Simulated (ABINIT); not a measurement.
# Cs (Im-3m): phonons and their coupling to the electrons, part 2 of 5

Aim: phonons of metallic Cs (Im-3m) and how strongly they couple to the electrons.

ABINIT 10.8.3; DFT LDA, scalar-relativistic, plane waves, PseudoDojo norm-conserving pseudopotentials.

So far. Step 3 (Relaxing the cell and atoms): The volume changes by -14.0 % in this run and stands -14.0 % from the first cell. The relaxed cell has a = 5.769 Å (conventional setting).

### Step 5. Linear response at Γ

At q = 0 one unit cell holds all displacements. The response is solved for single atoms along the cell's directions, and symmetry skips those that follow from others. The crystal is treated as a metal, which screens a static field, so no field response is asked.

dfpt_gamma.abi reads:

```

# common to the responses
getwfk_filepath "gso_WFK"
kptopt 2
nqpt 1
qpt 0.0 0.0 0.0
asr 0
chneut 0

# displacements
rfphon 1
rfatpol 1 1
rfdir 1 1 1
tolvrs 1.0d-10
prtwf 0
prtpot 1

# basis, mesh and filling
ecut 18.0
ngkpt 8 8 8
nshiftk 1
shiftk 0.0 0.0 0.0
istwfk *1
occopt 7
tsmear 0.01
nband 10
nstep 100
diemac 1000000.0
prtebands 0
prtgsr 0

# cell and atoms
acell 9.440841306 9.440841306 9.440841306
rprim 
    -0.5773502692 0.5773502692 0.5773502692
    0.5773502692 -0.5773502692 0.5773502692
    0.5773502692 0.5773502692 -0.5773502692
ntypat 1
znucl 55
natom 1
typat 1
xred 
    0.0 0.0 0.0
pp_dirpath "./pseudo"
pseudos "Cs.upf"
```

The run is started by

```console
$ OMP_NUM_THREADS=1 mpirun -n 4 abinit dfpt_gamma.abi > dfpt_gamma.log
```

Numbers of over 12 decimals in the logs are rounded to 6 here.

dfpt_gamma.abo, the main output file:

```text
[banners, grids, parts of the stress and lines that vanish by symmetry left out]
- input  file    -> dfpt_gamma.abi
- output file    -> dfpt_gamma.abo
- root for input  files -> dfpt_gammai
- root for output files -> dfpt_gammao

 Symmetries : space group Im -3 m (#229); Bravais cI (body-center cubic)
================================================================================
 Values of the parameters that define the memory need of the present run (RF).
     intxc =       0      iscf =       7    lmnmax =       8     lnmax =       8
     mgfft =      40  mpssoang =       4    mqgrid =    3001     natom =       1
  nloc_mem =       1    nspden =       1   nspinor =       1    nsppol =       1
      nsym =      48    n1xccc =    2501    ntypat =       1    occopt =       7
   xclevel =       1
-    mband =          10        mffmem =           1         mkmem =          65
-   mkqmem =          65        mk1mem =          65           mpw =        2392
      nfft =       64000          nkpt =         260
- my_mband =          10
================================================================================
================================================================================

--------------------------------------------------------------------------------
------------- Echo of variables that govern the present computation ------------
--------------------------------------------------------------------------------
-
- outvars: echo of selected default values
-   iomode0 =  0 , fftalg0 =312 , wfoptalg0 =  0
-
- outvars: echo of global parameters not present in the input file
-  max_nthreads =    1
-
 -outvars: echo values of preprocessed input variables --------
            acell      9.4408413060E+00  9.4408413060E+00  9.4408413060E+00 Bohr
              amu      1.32905430E+02
              asr           0
           chneut           0
             ecut      1.80000000E+01 Hartree
-          fftalg         312
           istwfk        1    0    0    0    1    0    0    0    0    0
                         0    0    0    0    0    0    0    0    0    0
                         0    0    0    0    0    0    0    0    0    1
                         0    0    0    1    0    0    0    0    0    0
                         0    0    0    0    0    0    0    0    0    0
                       outvar_i_n : Printing only first  50 k-points.
              ixc       -1012
              kpt      0.00000000E+00  0.00000000E+00  0.00000000E+00
                       1.25000000E-01  0.00000000E+00  0.00000000E+00
                       2.50000000E-01  0.00000000E+00  0.00000000E+00
                       3.75000000E-01  0.00000000E+00  0.00000000E+00
                       [...]
                       outvar_i_n : Printing only first  50 k-points.
           kptopt           2
         kptrlatt        8    0    0      0    8    0      0    0    8
          kptrlen      7.55267304E+01
P           mkmem          65
P          mkqmem          65
P          mk1mem          65
            natom           1
            nband          10
           nbdbuf           2
            ngfft          40      40      40
             nkpt         260
             nqpt           1
            nstep         100
             nsym          48
           ntypat           1
              occ      2.000000  2.000000  2.000000  2.000000  1.000000  0.000000
                       0.000000  0.000000  0.000000  0.000000
                       2.000000  2.000000  2.000000  2.000000  1.000000  0.000000
                       0.000000  0.000000  0.000000  0.000000
                       [...]
                       prtocc : prtvol=0, do not print more k-points.
           occopt           7
        optdriver           1
        prtebands           0
           prtgsr           0
           prtpot           1
            prtwf           0
           rfphon           1
            rprim     -5.7735026920E-01  5.7735026920E-01  5.7735026920E-01
                       5.7735026920E-01 -5.7735026920E-01  5.7735026920E-01
                       5.7735026920E-01  5.7735026920E-01 -5.7735026920E-01
          spgroup         229
           symrel      1  0  0   0  1  0   0  0  1      -1  0  0   0 -1  0   0  0 -1
                      -1 -1 -1   0  0  1   0  1  0       1  1  1   0  0 -1   0 -1  0
                       0  1  0   1  0  0  -1 -1 -1       0 -1  0  -1  0  0   1  1  1
                       0  0  1  -1 -1 -1   1  0  0       0  0 -1   1  1  1  -1  0  0
                       [...]
           tolvrs      1.00000000E-10
            typat      1
              wtk        0.00195    0.00391    0.00391    0.00391    0.00195    0.00391
                         0.00391    0.00391    0.00391    0.00391    0.00391    0.00391
                         0.00391    0.00391    0.00391    0.00391    0.00391    0.00391
                         0.00391    0.00391    0.00391    0.00391    0.00391    0.00391
                       [...]
                       outvars : Printing only first  50 k-points.
            znucl       55.00000

================================================================================

 chkinp: Checking input parameters for consistency.

================================================================================
== DATASET  1 ==================================================================
-   mpi_nproc: 4, omp_nthreads: 1 (-1 if OMP is not activated)

--- !DatasetInfo
iteration_state: {dtset: 1, }
dimensions: {natom: 1, nkpt: 260, mband: 10, nsppol: 1, nspinor: 1, nspden: 1, mpw: 2392, }
cutoff_energies: {ecut:  18.0, pawecutdg:  -1.0, }
electrons: {nelect:   9.00000000E+00, charge:   0.00000000E+00, occopt:   7.00000000E+00, tsmear:   1.00000000E-02, }
meta: {optdriver: 1, rfphon: 1, }
...

 mkfilename: getwfk from: gso_WFK

 Real(R)+Recip(G) space primitive vectors, cartesian coordinates (Bohr,Bohr^-1):
 R(1)= -5.4506723  5.4506723  5.4506723  G(1)=  0.0000000  0.0917318  0.0917318
 R(2)=  5.4506723 -5.4506723  5.4506723  G(2)=  0.0917318  0.0000000  0.0917318
 R(3)=  5.4506723  5.4506723 -5.4506723  G(3)=  0.0917318  0.0917318  0.0000000
 Unit cell volume ucvol=  6.4775415E+02 bohr^3
 Angles (23,13,12)=  1.09471221E+02  1.09471221E+02  1.09471221E+02 degrees
 setup1 : take into account q-point for computing boxcut.

 getcut: wavevector=  0.0000  0.0000  0.0000  ngfft=  40  40  40
         ecut(hartree)=     18.000   => boxcut(ratio)=   2.21983

 getcut : COMMENT -
  Note that boxcut > 2.2 ; recall that boxcut=Gcut(box)/Gcut(sphere) = 2
  is sufficient for exact treatment of convolution.
  Such a large boxcut is a waste : you could raise ecut
  e.g. ecut=   22.174349 Hartrees makes boxcut=2

--- Pseudopotential description ------------------------------------------------
- pspini: atom type   1  psp file is ./pseudo/Cs.upf

   1.95185284E+02                                ecore*ucvol(ha*bohr**3)
--------------------------------------------------------------------------------

 ==>  initialize data related to q vector <==

 The list of irreducible perturbations for this q vector is:
    1)    idir= 1    ipert=   1

================================================================================

 The perturbation idir=   2  ipert=   1 is
 symmetric of a previously calculated perturbation.
 So, its SCF calculation is not needed.

 The perturbation idir=   3  ipert=   1 is
 symmetric of a previously calculated perturbation.
 So, its SCF calculation is not needed.

--------------------------------------------------------------------------------
 Perturbation wavevector (in red.coord.)   0.000000  0.000000  0.000000
 Perturbation : displacement of atom   1   along direction   1
 Found     6 symmetries that leave the perturbation invariant.
 symkpt : the number of k-points, thanks to the symmetries,
 is reduced to    65 .

--------------------------------------------------------------------------------

--------------------------------------------------------------------------------

 dfpt_looppert : total number of electrons, from k and k+q
  fully or partially occupied states are    9.000000E+00 and    9.000000E+00.
 Initialisation of the first-order wave-functions :
  ireadwf=   0

--- !BeginCycle
iteration_state: {dtset: 1, }
solver: {iscf: 7, nstep: 100, nline: 4, wfoptalg: 0, }
tolerances: {tolvrs: 1.00E-10, }
...

     iter   2DEtotal(Ha)        deltaE(Ha) residm    vres2
-ETOT  1  0.594701     -8.634E+02 3.741E+00 1.015E+01
 ETOT  2  3.00181821943113E-03 -5.917E-01 2.292E-02 9.300E-01
 ETOT  3 -2.19770989716039E-04 -3.222E-03 3.544E-04 2.090E-01
 ETOT  4 -2.80730283762409E-04 -6.096E-05 1.567E-05 2.147E-02
 ETOT  5 -2.84171905960307E-04 -3.442E-06 4.345E-07 1.374E-03
 ETOT  6 -2.84430499291943E-04 -2.586E-07 4.311E-08 2.867E-05
 ETOT  7 -2.84435704671182E-04 -5.205E-09 1.190E-09 3.125E-06
 ETOT  8 -2.84436438064972E-04 -7.334E-10 4.142E-11 1.717E-07
 ETOT  9 -2.84436499569551E-04 -6.150E-11 3.753E-12 1.956E-09
 ETOT 10 -2.84436485017636E-04  1.455E-11 5.771E-14 2.201E-12

 At SCF step   10       vres2   =  2.20E-12 < tolvrs=  1.00E-10 =>converged.
================================================================================

 ----iterations are completed or convergence reached----

 Mean square residual over all n,k,spin=   46.165E-16; max=  57.711E-15

 Thirteen components of 2nd-order total energy (hartree) are
 1,2,3: 0th-order hamiltonian combined with 1st-order wavefunctions
     kin0=   5.76429717E+02 eigvalue=   9.87388650E+01  local=  -4.70376416E+02
 4,5,6: 1st-order hamiltonian combined with 1st and 0th-order wfs
 loc psp =  -6.94981533E+02  Hartree=   2.46602827E+02     xc=  -6.61301005E+01
 note that "loc psp" includes a xc core correction that could be resolved
 7,8,9: eventually, occupation + non-local contributions
    edocc=   8.51594411E+01     enl0=   3.93530539E+02   enl1=  -1.03292821E+03
 1-9 gives the relaxation energy (to be shifted if some occ is /=2.0)
   erelax=  -8.63954870E+02
 10,11,12 Non-relaxation  contributions : frozen-wavefunctions and Ewald
 fr.local=   3.41928493E+02 fr.nonlo=   5.16464392E+02  Ewald=   0.00000000E+00
 13,14 Frozen wf xc core corrections (1) and (2)
 frxc 1  =  -1.03140841E+02  frxc 2 =   1.08702542E+02
 Resulting in :
 2DEtotal=   -0.2844364850E-03 Ha. Also 2DEtotal=   -0.773991105626E-02 eV
    (2DErelax=   -8.6395487036E+02 Ha. 2DEnonrelax=    8.6395458592E+02 Ha)
    (  non-var. 2DEtotal :   -2.8502855720E-04 Ha)

================================================================================

 ---- first-order wavefunction calculations are completed ----

 ==> Compute Derivative Database <==

  2nd-order matrix (non-cartesian coordinates, masses not included,
   asr not included )
     j1       j2             matrix element
  dir pert dir pert     real part     imaginary part

   1    1   1    1        -0.0002850310         0.0000000000
   1    1   2    1         0.0000950103         0.0000000000
   1    1   3    1         0.0000950103         0.0000000000
   1    1   2    3         0.0000000000         0.0000000000
   1    1   3    3         0.0000000000         0.0000000000

   2    1   1    1         0.0000950103         0.0000000000
   2    1   2    1        -0.0002850310         0.0000000000
   2    1   3    1         0.0000950103         0.0000000000
   2    1   1    3         0.0000000000         0.0000000000
   2    1   3    3         0.0000000000         0.0000000000

   3    1   1    1         0.0000950103         0.0000000000
   3    1   2    1         0.0000950103         0.0000000000
   3    1   3    1        -0.0002850310         0.0000000000
   3    1   1    3         0.0000000000         0.0000000000
   3    1   2    3         0.0000000000         0.0000000000

   1    3   2    1         0.0000000000         0.0000000000
   1    3   3    1         0.0000000000         0.0000000000

   2    3   1    1         0.0000000000         0.0000000000
   2    3   3    1         0.0000000000         0.0000000000

   3    3   1    1         0.0000000000         0.0000000000
   3    3   2    1         0.0000000000         0.0000000000

  Dynamical matrix, in cartesian coordinates,
   if specified in the inputs, asr has been imposed
     j1       j2             matrix element
  dir pert dir pert     real part    imaginary part

   1    1   1    1        -0.0000031979         0.0000000000
   1    1   2    1         0.0000000000         0.0000000000
   1    1   3    1         0.0000000000         0.0000000000

   2    1   1    1         0.0000000000         0.0000000000
   2    1   2    1        -0.0000031979         0.0000000000
   2    1   3    1         0.0000000000         0.0000000000

   3    1   1    1         0.0000000000         0.0000000000
   3    1   2    1         0.0000000000         0.0000000000
   3    1   3    1        -0.0000031979         0.0000000000

  Phonon wavevector (reduced coordinates) :  0.00000  0.00000  0.00000
 Phonon energies in Hartree :
  -3.633155E-06 -3.633154E-06 -3.633154E-06
 Phonon frequencies in cm-1    :
- -7.973853E-01 -7.973852E-01 -7.973852E-01

== END DATASET(S) ==============================================================
================================================================================

 -outvars: echo values of variables after computation
            acell      9.4408413060E+00  9.4408413060E+00  9.4408413060E+00 Bohr
           etotal     -2.8443648502E-04
            fcart      0.0000000000E+00  0.0000000000E+00  0.0000000000E+00
           strten      0.0000000000E+00  0.0000000000E+00  0.0000000000E+00
================================================================================
```

It took 19 s on 4 MPI ranks of Arm Neoverse V1, shared host.

With one atom there are acoustic modes alone, which should vanish; they come out at 0.80 cm⁻¹ in size, the error that the sum rule removes later.

[end of part 2 of 5]

[Host names and launcher messages were left out of these logs when they were recorded.]

[Logs are printed without paths, hosts, clocks, repeated set-up lines and the standing remarks that a program may print on its own settings, such as how far it seeks lower states.]

[Hosts, paths, dates, database ids (printed as entryN), source tags and the programs' standing remarks are cut or masked in the printed files.]
